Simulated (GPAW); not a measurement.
# Quasiparticle gap of Mg₂NCl from the G₀W₀ self-energies at its band edges

Anyone planning an optical measurement on the nitride chloride Mg₂NCl needs to know where its absorption edge should lie. The Kohn-Sham gap in the local density approximation (LDA) is a poor guide, since it usually falls well below the energy needed to add an electron and a hole separately. The G₀W₀ method corrects it with a few matrix elements at each band edge. The questions here are how those elements produce the new gap, and whether a simple model of the frequency-dependent screening is good enough.

The crystal structure comes from the Materials Project, with the cell as relaxed there. On the mesh used, both band edges lie at $\Gamma$. The values below are computed; the zero of the energy levels is arbitrary, so only their differences have meaning.

| quantity | symbol | value | unit | origin |
| --- | --- | --- | --- | --- |
| origin of the cell | $\text{cell}$ | relaxed in the database | – | structure |
| k-point mesh of the calculation | $\mathbf{k}$ | 4×4×4 | – | setting of the run |
| bands in the sums | $N_b$ | 122 | – | setting of the run |
| cutoff of the screening | $E^\chi$ | 96.0 | eV | setting of the run |
| frequency treatment | $\omega$ | Godby-Needs plasmon pole | – | setting of the run |
| k-point of the valence-band top (fractional) | $\mathbf{k}_v$ | (0, 0, 0) | – | computed [1] |
| Kohn-Sham level, valence-band top | $\varepsilon_v$ | 4.870 | eV | computed [1] |
| exchange self-energy, valence-band top | $\Sigma^x_v$ | −20.780 | eV | computed [1] |
| correlation self-energy at the Kohn-Sham level, valence-band top | $\Sigma^c_v$ | 3.147 | eV | computed [1] |
| exchange-correlation potential, valence-band top | $V^{xc}_v$ | −17.169 | eV | computed [1] |
| renormalisation factor, valence-band top | $Z_v$ | 0.771 | – | computed [1] |
| k-point of the conduction-band bottom (fractional) | $\mathbf{k}_c$ | (0, 0, 0) | – | computed [1] |
| Kohn-Sham level, conduction-band bottom | $\varepsilon_c$ | 7.034 | eV | computed [1] |
| exchange self-energy, conduction-band bottom | $\Sigma^x_c$ | −8.785 | eV | computed [1] |
| correlation self-energy at the Kohn-Sham level, conduction-band bottom | $\Sigma^c_c$ | −3.386 | eV | computed [1] |
| exchange-correlation potential, conduction-band bottom | $V^{xc}_c$ | −13.288 | eV | computed [1] |
| renormalisation factor, conduction-band bottom | $Z_c$ | 0.822 | – | computed [1] |
| gap on the mesh from a smaller basis (43 bands, screening cutoff 48 eV), to show the drift | $E_g^{small}$ | 3.259 | eV | computed [1] |

[1] Computed: GPAW 26.7.0, G0W0 on LDA, plane waves, PAW.

## A student's solution

*This solution contains a mistake.*

The LDA gap is

$$E_g^{KS}=\varepsilon_c-\varepsilon_v=7.034-4.870=2.164\ \text{eV}.$$

G₀W₀ replaces the exchange-correlation potential by the self-energy, so each level moves by $\Delta=\Sigma^x+\Sigma^c-V^{xc}$:

$$\Delta_v=-20.780+3.147+17.169=-0.464\ \text{eV},$$

$$\Delta_c=-8.785-3.386+13.288=1.117\ \text{eV}.$$

The valence edge goes down and the conduction edge goes up. The gap therefore opens by

$$\Delta_c-\Delta_v=1.117+0.464=1.581\ \text{eV},$$

and the quasiparticle gap is $2.164+1.581=3.745$ eV.

## Tutor's comments: the energy at which Σ is taken

The two corrections $\Delta_v$ and $\Delta_c$ are right. The mistake comes in the next step, where they are used as the shifts of the levels. The correlation part was evaluated at the Kohn-Sham energy, but the quasiparticle equation requires it at the quasiparticle energy, which is the unknown.

Putting the result back into the equation would have shown this. The slope of the self-energy at the valence edge follows from the renormalisation factor, as derived below:

$$\Sigma'_v=1-\frac{1}{Z_v}=1-\frac{1}{0.771}=-0.297.$$

If the level really moved by $-0.464$ eV, the self-energy there would change by $(-0.297)\times(-0.464)$, about $+0.14$ eV. The right-hand side of the equation would then give a shift of about $-0.33$ eV, which contradicts the value put in.

## The linearised quasiparticle equation

The quasiparticle and Kohn-Sham equations differ only in that the first has the non-local, energy-dependent $\Sigma(E)$ where the second has $V^{xc}$. The difference is treated to first order, with the Kohn-Sham orbitals kept as they are:

$$E=\varepsilon+\langle\Sigma(E)-V^{xc}\rangle .$$

In G₀W₀, $\Sigma$ is built once from the LDA orbitals and levels. The bare Coulomb interaction gives the static exchange part $\Sigma^x$; the screening gives the energy-dependent part $\Sigma^c$. Here a Godby-Needs plasmon pole replaces the full frequency dependence of the screening by a single pole for each matrix element, fitted at zero and at one imaginary frequency.

The next approximation is to expand $\Sigma$ about the known level,

$$\Sigma(E)\approx\Sigma(\varepsilon)+(E-\varepsilon)\,\Sigma' ,$$

and to collect the terms in $E-\varepsilon$:

$$E=\varepsilon+Z\,\langle\Sigma(\varepsilon)-V^{xc}\rangle,\qquad Z=\frac{1}{1-\Sigma'} .$$

Near the gap $\Sigma^c$ falls with energy, so $\Sigma'<0$ and $0<Z<1$. Setting $Z=1$ would be correct only for a self-energy that doesn't depend on energy.

## The gap with renormalised shifts

Each correction is now multiplied by its own factor:

$$\delta E_g=Z_c\Delta_c-Z_v\Delta_v=0.822\times1.117-0.771\times(-0.464)=1.276\ \text{eV},$$

$$E_g^{GW}=2.164+1.276=3.440\ \text{eV}.$$

Leaving out $Z$ had made the gap 0.305 eV too large. Because the two edges move in opposite directions, the two overestimates add.

## Exchange opens the gap, screening closes most of it

With bare exchange alone there is no energy dependence and no factor $Z$. The gap would be

$$E_g^x=2.164+(-8.785+13.288)-(-20.780+17.169)=10.28\ \text{eV}.$$

Correlation raises the valence edge and lowers the conduction edge, and the renormalisation reduces what is left. The share of the exchange opening that survives both is

$$f=\frac{1.276}{10.28-2.164}=0.157 .$$

The correction to the gap is thus a small remainder of large terms, and a modest relative error in the screening can matter.

## One pole against the full frequency dependence

| quantity | this estimate | held against | unit | estimate less reference |
| --- | --- | --- | --- | --- |
| gap on the mesh, against the same calculation with full frequency dependence | 3.440 | 3.473 (a) | eV | −0.033 |

(a) Full calculation, as in [1].

The reference is the same G₀W₀ calculation with the frequency dependence of the screening treated in full. The plasmon-pole gap lies 0.033 eV below it, about one per cent. Since only the frequency treatment differs, the miss measures the pole model, apart from numerical error in the frequency treatment itself. A small miss is plausible here: the states near the gap should be of s and p character, without the low-lying d or f transitions that a single pole describes badly. Partial cancellation also helps: with the full frequency dependence the unrenormalised corrections open the gap by about 0.08 eV more, but smaller factors $Z$ take back more than half of that. For this gap the simple model of the screening is good enough. The student's gap lies roughly 0.27 eV above the same reference.

The comparison does not test what the two calculations share, and the basis is the larger concern. With 43 bands and a screening cutoff of 48 eV the gap was 3.259 eV, so the larger basis raised it by 0.181 eV, several times the error of the pole model. Extrapolating the plasmon-pole calculation to the basis limit raises the gap by roughly another 0.3 eV. That this brings it close to the student's figure is an accident: leaving out $Z$ in the larger basis would again make the gap too large. A denser mesh, tried in the smaller basis, matters much less: it lowers the gap by about 0.03 eV. Atomic data sets not built for high empty states add further uncertainty.

A coarse mesh can also miss the true band edges. The usual remedy is a scissors shift: $\delta E_g$ is added to the LDA gap found on a dense path through the Brillouin zone. This assumes that the correction changes little between the mesh points and the true edges. Here the LDA bands along such a path also have both edges at $\Gamma$, so the shift leaves the gap as it is.

## Use in an absorption measurement

The gap sets the range of a reflectance or transmission scan. With $hc$ about 1.2 eV µm, it corresponds to a wavelength of roughly 0.35 µm, in the near ultraviolet; the larger gap at the basis limit moves this to a slightly shorter wavelength. The measured onset may lie lower in energy, because electron and hole attract each other and lattice vibrations usually narrow the gap. In the other direction, G₀W₀ on LDA often underestimates the gaps of ionic insulators by some tenths of an eV.

A scan from about 0.25 to 0.6 µm covers photon energies from about 2 to 5 eV, and so bears an error of more than 1 eV either way. An optical filter whose edge must be right to 0.01 µm would need the gap to about 0.1 eV. The basis drift alone exceeds that, so such a design should rest on a measured edge.

Wall times in the study that this comes from, which may hold more runs than are used here (GPAW, LDA, Mg2NCl, 4 atoms, cutoff 600 eV), all on 4 MPI ranks of Arm Neoverse V1, shared host:

| run | k-mesh | bands | screening cutoff | frequencies | wall time |
| --- | --- | --- | --- | --- | --- |
| SCF | 8×8×8 | – | – | – | 45 s |
| bands | – | – | – | – | 37 s |
| states at fixed density | 4×4×4 | 273 | – | – | 54 s |
| G0W0 | 4×4×4 | 43 | 48 eV | plasmon pole | 59 s |
| G0W0 | 4×4×4 | 122 | 96 eV | plasmon pole | 3.2 min |
| G0W0 | 4×4×4 | – | 160 eV | plasmon pole | 10 min |
| G0W0 | 4×4×4 | 122 | 96 eV | full frequency | 3.9 min |
| states at fixed density | 6×6×6 | 53 | – | – | 47 s |
| G0W0 | 6×6×6 | 43 | 48 eV | plasmon pole | 7.5 min |

Each time is that of one step. Some steps read the files of earlier runs, which need not all be listed here.
